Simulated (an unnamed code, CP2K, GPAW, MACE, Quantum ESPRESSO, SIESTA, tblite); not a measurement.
## SIESTA runs on CsCl-type VRu, displaced supercell (54 atoms)

Wanted: SIESTA inputs and outputs for CsCl-type VRu, displaced supercell (54 atoms), checked against a plane-wave reference.

Method: the method is named at each step, in SIESTA 5.4.2.

## (1) Starting point

The cell holds 54 atoms: 27 V and 27 Ru. Cell: a = 8.970 Å, b = 8.970 Å, c = 8.970 Å, α = 90.0°, β = 90.0°, γ = 90.0°. It derives from VRu (CsCl-type), repeated 3×3×3. CsCl-type VRu (a = 2.99 Å), 3 x 3 x 3 conventional cells; every coordinate displaced by a Gaussian of 0.02 Å. Then every atom was moved at random, 0.05 Å r.m.s. a Cartesian component.

The yardstick, on the same geometry:

* method: Kohn-Sham DFT, PBE, PAW, plane waves (unnamed code); cutoff 420 eV, Γ point, fermi-dirac smearing of 0.05 eV; PAW set soft_2
* r.m.s. force component: 0.5512 eV/Å
* longest force: 2.042 eV/Å
* pressure: 5.355 GPa
* SCF cycles: 9
* time: 11 s on 4 threads of Arm Neoverse V2, shared host
* CPU time: 43 s

## (2) PBE, DZP, shift 0.01 Ry, mesh 500 Ry

Method: Kohn-Sham DFT, PBE, PseudoDojo 0.4.1 norm-conserving pseudopotentials (converted to PSML), numerical atomic orbitals (DZP), diagonalisation.

The .psml files are PseudoDojo norm-conserving potentials that we converted to this format, checked against plane waves on the same files for H, C, O, Si, Ge and Ca alone.

The input, input.fdf:

```
SystemLabel cell
NumberOfAtoms 54
NumberOfSpecies 2
%block ChemicalSpeciesLabel
  1 23 V
  2 44 Ru
%endblock ChemicalSpeciesLabel
LatticeConstant 1.0 Ang
%block LatticeVectors
  8.97000 0.00000 0.00000
  0.00000 8.97000 0.00000
  0.00000 0.00000 8.97000
%endblock LatticeVectors
PAO.BasisSize DZP
PAO.EnergyShift 0.01 Ry
XC.Functional GGA
XC.Authors PBE
MeshCutoff 500 Ry
%block kgrid_Monkhorst_Pack
  1 0 0 0.0
  0 1 0 0.0
  0 0 1 0.0
%endblock kgrid_Monkhorst_Pack
SolutionMethod diagon
OccupationFunction FD
ElectronicTemperature 580 K
SCF.Mixer.Method Pulay
SCF.Mixer.Weight 0.05
SCF.Mixer.History 8
SCF.Mix Hamiltonian
MaxSCFIterations 300
SCF.DM.Tolerance 1e-04
SCF.H.Tolerance 1.0e-3 eV
WriteForces T
Write.HirshfeldPop T
Write.VoronoiPop T
Write.DM F
Write.H F
XML.Write F
AtomicCoordinatesFormat Fractional
%block AtomicCoordinatesAndAtomicSpecies
  0.99768 0.00534 0.00619 1
  0.17504 0.15985 0.17595 2
  0.00681 0.99484 0.32963 1
  0.15971 0.16767 0.51197 2
  0.00008 0.98806 0.66752 1
  0.16270 0.15336 0.82736 2
  0.99859 0.33856 0.99186 1
  0.16538 0.49897 0.16279 2
  0.00224 0.33077 0.34173 1
  0.16711 0.50276 0.48684 2
  0.99796 0.32411 0.67330 1
  0.17035 0.51009 0.84180 2
  0.99102 0.67475 0.99015 1
  0.15677 0.84154 0.17684 2
  0.99379 0.66790 0.32472 1
  0.16634 0.83034 0.49958 2
  0.99750 0.67213 0.66081 1
  0.16198 0.84209 0.83871 2
  0.34319 0.99906 0.01200 1
  0.50334 0.16714 0.17186 2
  0.34294 0.99701 0.34018 1
  0.49839 0.16715 0.50256 2
  0.34016 0.99223 0.66399 1
  0.50196 0.16509 0.84575 2
  0.33632 0.32793 0.00757 1
  0.49780 0.50143 0.17378 2
  0.32627 0.33141 0.33359 1
  0.49941 0.50215 0.49309 2
  0.33295 0.33273 0.67108 1
  0.50815 0.49825 0.83697 2
  0.32692 0.67172 0.98762 1
  0.49824 0.83967 0.16911 2
  0.33434 0.66188 0.33394 1
  0.51013 0.82941 0.50702 2
  0.33460 0.67254 0.66723 1
  0.49458 0.83308 0.83912 2
  0.67006 0.01035 0.00381 1
  0.83568 0.17167 0.16645 2
  0.65897 0.99523 0.32670 1
  0.83317 0.16539 0.49897 2
  0.67468 0.00766 0.66417 1
  0.83573 0.16388 0.83766 2
  0.67056 0.32484 0.00842 1
  0.83595 0.49133 0.16225 2
  0.66664 0.33507 0.33648 1
  0.84007 0.50817 0.51650 2
  0.66438 0.32403 0.67645 1
  0.83272 0.50748 0.82976 2
  0.66345 0.66602 0.99844 1
  0.83381 0.82216 0.17446 2
  0.66083 0.66600 0.32925 1
  0.84125 0.83019 0.50727 2
  0.65282 0.66989 0.67138 1
  0.82612 0.82613 0.84035 2
%endblock AtomicCoordinatesAndAtomicSpecies
```

The run is started by

```console
> OMP_NUM_THREADS=1 mpirun -np 2 siesta < input.fdf > output.txt
```

The program printed:

```text
Version         : 5.4.2
reinit: System Name:
reinit: System Label: cell
initatom: Reading input for the pseudopotentials and atomic orbitals ----------
Species number:   1 Atomic number:   23 Label: V
Species number:   2 Atomic number:   44 Label: Ru
Ground state valence configuration (from tables):   4s02  4p00  3d03  4f00
Ground state valence configuration (from tables):   5s01  5p00  4d07  4f00
---- Processing specs for species: V
GGA--PBE XC_GGA_X_PBE--XC_GGA_C_PBE pb
Semicore shell(s) with  8 electrons included in the valence for V
---- Processing specs for species: Ru
GGA--PBE XC_GGA_X_PBE--XC_GGA_C_PBE pb
Semicore shell(s) with  8 electrons included in the valence for Ru
Semicore shell(s): 3s 3p
Fallback to non-perturbative polarization scheme for V
Please see the manual if this is not desired in principle
Semicore shell(s): 4s 4p
Fallback to non-perturbative polarization scheme for Ru
Please see the manual if this is not desired in principle
V pseudopotential only contains V_ls up to l=2 -- lmxkb reset.
Ru pseudopotential only contains V_ls up to l=2 -- lmxkb reset.
Using PAO.SplitTailNorm
%block ChemicalSpeciesLabel
    1   23 V                       # Species index, atomic number, species label
    2   44 Ru                      # Species index, atomic number, species label
%endblock ChemicalSpeciesLabel
%block PAO.Basis                 # Define Basis set
V                     5                    # Species label, number of l-shells
 n=3   0   1                         # n, l, Nzeta
   2.705
   1.000
 n=4   0   2                         # n, l, Nzeta
   7.341      5.463
   1.000      1.000
 n=3   1   1                         # n, l, Nzeta
   3.021
   1.000
 n=4   1   1                         # n, l, Nzeta
   7.341
   1.000
 n=3   2   2                         # n, l, Nzeta
   4.839      3.154
   1.000      1.000
Ru                    5                    # Species label, number of l-shells
 n=4   0   1                         # n, l, Nzeta
[...]
n=5   0   2                         # n, l, Nzeta
   7.474      5.557
   1.000      1.000
 n=4   1   1                         # n, l, Nzeta
[...]
1.000
 n=5   1   1                         # n, l, Nzeta
   7.474
   1.000
 n=4   2   2                         # n, l, Nzeta
   5.027      3.370
   1.000      1.000
%endblock PAO.Basis
coor:   Atomic-coordinates input format  =     Fractional
siesta: System type = bulk
initatomlists: Number of atoms, orbitals, and projectors:     54  1026   972
siesta: ******************** Simulation parameters ****************************
Total number of electrons:   783.000000
Total ionic charge:   783.000000
 Kpoints in:            1 . Kpoints trimmed:            1
siesta: k-grid: Number of k-points = 1
siesta: k-points from Monkhorst-Pack grid
siesta: k-cutoff (effective) =     4.485 Ang
siesta: k-point supercell and displacements
siesta: k-grid:     1     0     0      0.000
siesta: k-grid:     0     1     0      0.000
siesta: k-grid:     0     0     1      0.000
                     ====================================
                        Single-point calculation
                     ====================================
outcell: Unit cell vectors (Ang):
        8.970000    0.000000    0.000000
        0.000000    8.970000    0.000000
        0.000000    0.000000    8.970000
outcell: Cell vector modules (Ang)   :    8.970000    8.970000    8.970000
outcell: Cell angles (23,13,12) (deg):     90.0000     90.0000     90.0000
outcell: Cell volume (Ang**3)        :    721.7343
Gamma-point calculation with multiply-connected orbital pairs
Gamma-point calculation with multiply-connected orbital pairs
Folding of H and S implicitly performed
Folding of H and S implicitly performed
new_DM -- step:     1
Initializing Density Matrix...
Attempting to read DM from file... Failed...
DM filled with atomic data:
InitMesh: MESH = 128 x 128 x 128 = 2097152
InitMesh: Mesh cutoff (required, used) =   500.000   562.778 Ry
stepf: Fermi-Dirac step function
        iscf     Eharris(eV)        E_KS(eV)     FreeEng(eV)     dDmax    Ef(eV) dHmax(eV)
   scf:    1  -127027.609639  -128135.105473  -128135.655701  0.972483 -2.756958 19.465642
   scf:    2  -128470.346668  -128334.363831  -128334.914298  0.284883 -2.776446 13.212435
   scf:    3  -128448.508931  -128409.465393  -128410.020136  0.222352 -2.928004  8.155379
   scf:    4  -128433.222155  -128422.907995  -128423.479650  0.108915 -3.069493  6.710223
   scf:    5  -128478.054845  -128458.390209  -128459.068375  0.261260 -3.990779  5.265008
   scf:    6  -128467.080575  -128464.439368  -128465.165621  0.086531 -4.307422  2.222097
[...]
scf:   23  -128465.502104  -128465.502114  -128466.258729  0.000074 -4.488361  0.001732
   scf:   24  -128465.502141  -128465.502128  -128466.258734  0.000050 -4.488629  0.001573
   scf:   25  -128465.502155  -128465.502142  -128466.258736  0.000036 -4.488677  0.000978
SCF Convergence by DM+H criterion
max |DM_out - DM_in|         :     0.0000360424
max |H_out - H_in|      (eV) :     0.0009782462
SCF cycle converged after 25 iterations
Using DM_out to compute the final energy and forces
siesta: E_KS(eV) =          -128465.5021
siesta: E_KS - E_eggbox =   -128465.5021
siesta: Atomic forces (eV/Ang):
     1   -0.251061   -0.214759   -0.148459
     2   -0.376294    0.836951   -0.630107
     3   -1.180359    0.866729    0.735485
     4    0.656401   -0.354653   -0.570909
     5   -0.396842    0.371225   -0.165522
     6    0.910871    1.010401    1.293583
[...]
52   -1.049696    0.513576   -0.482097
    53    0.357647   -0.208862   -0.409636
    54    0.009320    1.070058   -0.216558
----------------------------------------
   Tot    0.027161   -0.010152    0.016079
----------------------------------------
   Max    1.648113
   Res    0.588923    sqrt( Sum f_i^2 / 3N )
----------------------------------------
   Max    1.648113    constrained
Stress tensor Voigt[x,y,z,yz,xz,xy] (kbar):      -26.02      -32.61      -33.72       -0.40       -2.45       -0.29
(Free)E + p*V (eV/cell)  -128452.3910
Target enthalpy (eV/cell)  -128466.2587
siesta: Program's energy decomposition (eV):
siesta: Ebs     =    -25341.135989
siesta: Eions   =    195455.953935
siesta: Ena     =     33621.020853
siesta: Ekin    =     46196.096231
siesta: Enl     =      6158.289999
siesta: DEna    =      1893.915693
siesta: DUscf   =        62.508043
siesta: Ex      =    -19634.607346
siesta: Ec      =     -1306.771681
siesta: Exc     =    -20941.379026
siesta: Eharris =   -128465.502155
siesta: Etot    =   -128465.502142
siesta: FreeEng =   -128466.258736
siesta: Final energy (eV):
siesta:  Band Struct. =  -25341.135989
siesta:       Kinetic =   46196.096231
siesta:       Hartree =   21042.111963
siesta:         Exch. =  -19634.607346
siesta:         Corr. =   -1306.771681
siesta:   Exch.-corr. =  -20941.379026
siesta:  Ion-electron =  -94843.460622
siesta:       Ion-ion =  -79918.870688
siesta:         Total = -128465.502142
siesta:         Fermi =      -4.488677
siesta: Stress tensor (static) (eV/Ang**3):
siesta:    -0.016238   -0.000181   -0.001531
siesta:    -0.000181   -0.020357   -0.000248
siesta:    -0.001531   -0.000248   -0.021049
siesta: Cell volume =        721.734273 Ang**3
siesta: Pressure (static):
siesta:                Solid            Molecule  Units
siesta:           0.00020927          0.00005669  Ry/Bohr**3
siesta:           0.01921443          0.00520518  eV/Ang**3
siesta:          30.78490545          8.33961340  kBar
    Orbital volume contribution        =          49.545887 eV
    (Free)E + p_basis*V_orbitals       =     -128416.712849 eV
    (Free)Eharris+ p_basis*V_orbitals  =     -128416.712862 eV
Hirshfeld Atomic Populations:
Atom #   charge [q] valence [e]  Species
     1    -0.115943   13.115943  V
     2     0.117120   15.882880  Ru
     3    -0.114824   13.114824  V
     4     0.113385   15.886615  Ru
     5    -0.116226   13.116226  V
     6     0.104968   15.895032  Ru
     7    -0.114501   13.114501  V
     8     0.111194   15.888806  Ru
     9    -0.114703   13.114703  V
    10     0.113530   15.886470  Ru
    11    -0.114660   13.114660  V
    12     0.116115   15.883885  Ru
[...]
--------------------
 Total     0.000038
Voronoi Atomic Populations:
Atom #   charge [q] valence [e]  Species
[...]
49    -0.136330   13.136330  V
    50     0.139832   15.860168  Ru
    51    -0.131239   13.131239  V
    52     0.127683   15.872317  Ru
    53    -0.138340   13.138340  V
    54     0.136445   15.863555  Ru
--------------------
 Total     0.000038
```

Banners, paths, timers and routine set-up lines are dropped from the logs unmarked, and long logs keep their key lines alone; longer cuts are marked.

Compared with the plane-wave run:

* r.m.s. force component: 0.5889 eV/Å
* r.m.s. difference of force components: 49.66 meV/Å
* longest difference of force vectors: 206.1 meV/Å
* force difference over r.m.s. force: 9.009 %
* slope of forces against the reference's: 1.067
* correlation of force components: 0.9984
* pressure: 3.079 GPa
* pressure difference: -2.277 GPa

Length of the force difference by element (eV/Å):

| element | atoms | mean | most |
| --- | --- | --- | --- |
| Ru | 27 | 0.083 | 0.21 |
| V | 27 | 0.065 | 0.20 |

Local excerpt of 15 atoms (numbers count through the whole input) about Ru34, picked at random; x, y, z are measured from there.

| atom | x | y | z | distance (Å) | bonds | Hirshfeld charge (e) | Fx | Fy | Fz (eV/Å) |
| --- | --- | --- | --- | --- | --- | --- | --- | --- | --- |
| Ru34 | 0.00 | 0.00 | 0.00 | 0.00 | 14 | 0.12 | -0.31 | 0.20 | -0.33 |
| V53 | 1.28 | -1.43 | 1.47 | 2.42 | 14 | -0.12 | 0.36 | -0.21 | -0.41 |
| V23 | -1.52 | 1.46 | 1.41 | 2.54 | 14 | -0.11 | -0.22 | 0.43 | -0.04 |
| V51 | 1.35 | -1.47 | -1.59 | 2.55 | 14 | -0.11 | 1.07 | -0.26 | 0.28 |
| V35 | -1.57 | -1.41 | 1.44 | 2.55 | 14 | -0.12 | -0.52 | -0.51 | 0.35 |
| V39 | 1.34 | 1.49 | -1.62 | 2.57 | 14 | -0.12 | 0.61 | -0.15 | 0.21 |
| V41 | 1.48 | 1.60 | 1.41 | 2.59 | 14 | -0.11 | -0.29 | -0.19 | 0.07 |
| V21 | -1.50 | 1.50 | -1.50 | 2.60 | 14 | -0.11 | -0.79 | 0.06 | 0.14 |
| V33 | -1.58 | -1.50 | -1.55 | 2.67 | 14 | -0.12 | -0.10 | 0.73 | -0.25 |
| Ru28 | -0.10 | -2.94 | -0.12 | 2.94 | 14 | 0.11 | 0.16 | -0.82 | 1.15 |
| Ru52 | 2.97 | 0.01 | 0.00 | 2.97 | 14 | 0.11 | -1.05 | 0.51 | -0.48 |
| Ru36 | -0.14 | 0.03 | 2.98 | 2.98 | 14 | 0.11 | 0.71 | 0.66 | -0.11 |
| Ru22 | -0.11 | 3.03 | -0.04 | 3.03 | 14 | 0.11 | 0.02 | 0.10 | 0.53 |
| Ru32 | -0.11 | 0.09 | -3.03 | 3.03 | 14 | 0.12 | -0.08 | -0.76 | -0.25 |
| Ru16 | -3.08 | 0.01 | -0.07 | 3.08 | 14 | 0.12 | 0.45 | 0.37 | 0.05 |

Forces lie 9.0 % from the reference's.

## (3) PBE, SZP, shift 0.01 Ry, mesh 500 Ry

Method: Kohn-Sham DFT, PBE, PseudoDojo 0.4.1 norm-conserving pseudopotentials (converted to PSML), numerical atomic orbitals (SZP), diagonalisation.

input.fdf: that of step 2 with these lines changed.

```diff
@@ -13,3 +13,3 @@
 %endblock LatticeVectors
-PAO.BasisSize DZP
+PAO.BasisSize SZP
 PAO.EnergyShift 0.01 Ry
```

The program printed:

```text
Version         : 5.4.2
reinit: System Name:
reinit: System Label: cell
initatom: Reading input for the pseudopotentials and atomic orbitals ----------
Species number:   1 Atomic number:   23 Label: V
Species number:   2 Atomic number:   44 Label: Ru
Ground state valence configuration (from tables):   4s02  4p00  3d03  4f00
[... lines left out ...]
        iscf     Eharris(eV)        E_KS(eV)     FreeEng(eV)     dDmax    Ef(eV) dHmax(eV)
[... lines left out ...]
SCF Convergence by DM+H criterion
[... lines left out ...]
SCF cycle converged after 25 iterations
[... lines left out ...]
   Max    1.493340
[... lines left out ...]
   Max    1.493340    constrained
Stress tensor Voigt[x,y,z,yz,xz,xy] (kbar):     -103.58     -110.32     -111.62       -0.33       -2.25       -0.26
[... lines left out ...]
siesta: FreeEng =   -128450.771382
[... lines left out ...]
siesta:         Fermi =      -4.172088
[... lines left out ...]
siesta:           0.00073762          0.00058656  Ry/Bohr**3
siesta:           0.06772518          0.05385557  eV/Ang**3
siesta:         108.50769833         86.28613400  kBar
    Orbital volume contribution        =          41.088272 eV
    (Free)E + p_basis*V_orbitals       =     -128409.683111 eV
    (Free)Eharris+ p_basis*V_orbitals  =     -128409.683123 eV
Hirshfeld Atomic Populations:
Atom #   charge [q] valence [e]  Species
     1    -0.107042   13.107042  V
     2     0.107860   15.892140  Ru
     3    -0.106096   13.106096  V
     4     0.104333   15.895667  Ru
     5    -0.107298   13.107298  V
     6     0.095983   15.904017  Ru
[...]
--------------------
 Total     0.000060
Voronoi Atomic Populations:
Atom #   charge [q] valence [e]  Species
[...]
51    -0.110131   13.110131  V
    52     0.107068   15.892932  Ru
    53    -0.117377   13.117377  V
    54     0.115425   15.884575  Ru
--------------------
 Total     0.000060
```

Against the reference:

```
r.m.s. force component                  : 0.5619 eV/Å
r.m.s. difference of force components   : 65.28 meV/Å
longest difference of force vectors     : 220 meV/Å
force difference over r.m.s. force      : 11.84 %
slope of forces against the reference's : 1.013
correlation of force components         : 0.9933
pressure                                : 10.85 GPa
pressure difference                     : 5.496 GPa
```

This is a coarse setting, run to see what it loses.

Against the first run (9.0 %), the force difference from the reference is 12 %, with 702 basis functions against 1026: the smaller basis costs accuracy.

## (4) All runs compared

Differences are against the plane-wave reference, forces as r.m.s. over components; share is that over the reference's r.m.s. force, slope the least-squares factor from reference forces to these. Total energies of different programs have different zeros and aren't compared.

| run | Δ force, r.m.s. (meV/Å) | share (%) | slope | Δ pressure (GPa) | cores | CPU time | memory (GiB) |
| --- | --- | --- | --- | --- | --- | --- | --- |
| reference | - | - | - | - | 4 | 43 s | 1.2 |
| SIESTA PBE, DZP, shift 0.01 Ry, mesh 500 Ry | 49.7 | 9.01 | 1.067 | -2.28 | - | - | - |
| SIESTA PBE, SZP, shift 0.01 Ry, mesh 500 Ry (coarse) | 65.3 | 11.8 | 1.013 | 5.50 | - | - | - |

Rows marked coarse were listed beforehand as settings not expected to be converged; some can still land near the reference.

CPU time is summed over cores on a shared host, where runs went side by side, so it is rough.

## (5) Summary of results

* nearest in forces: SIESTA PBE, DZP, shift 0.01 Ry, mesh 500 Ry, 9.0 %

**Reading.** The PBE run in local orbitals, coarse settings apart, differs by 9.0 % (SIESTA PBE, DZP, shift 0.01 Ry, mesh 500 Ry); basis, grid and potentials can all enter. Runs with settings chosen to be coarse differ by 12 % (SIESTA PBE, SZP, shift 0.01 Ry, mesh 500 Ry), their programs' other errors included. In pressure, SIESTA PBE, SZP, shift 0.01 Ry, mesh 500 Ry misses by +5.5 GPa, at the same functional. The electron count is odd in these runs, and they have no spin polarisation, so the unpaired electron is spread evenly over both spins. The reference's pressure of 5.4 GPa belongs to a cell and atoms that aren't relaxed at this level. The electron count is odd and the run has no spin polarisation, so levels at the top are partly filled by construction. The electronic-structure runs sample only Γ, in a cell whose shortest periodic width is 9 Å, which is coarse for a cell with partly filled levels.

[Also dropped from logs without a mark: logging warnings of Python, and SIESTA's first energy breakdown and zero terms.]

[Logs are printed without paths, hosts, clocks, repeated set-up lines and the standing remarks that a program may print on its own settings, such as how far it seeks lower states.]

[Hosts, paths, dates, database ids (printed as entryN), source tags and the programs' standing remarks are cut or masked in the printed files.]

[This study's Quantum ESPRESSO runs used version 7.5.]
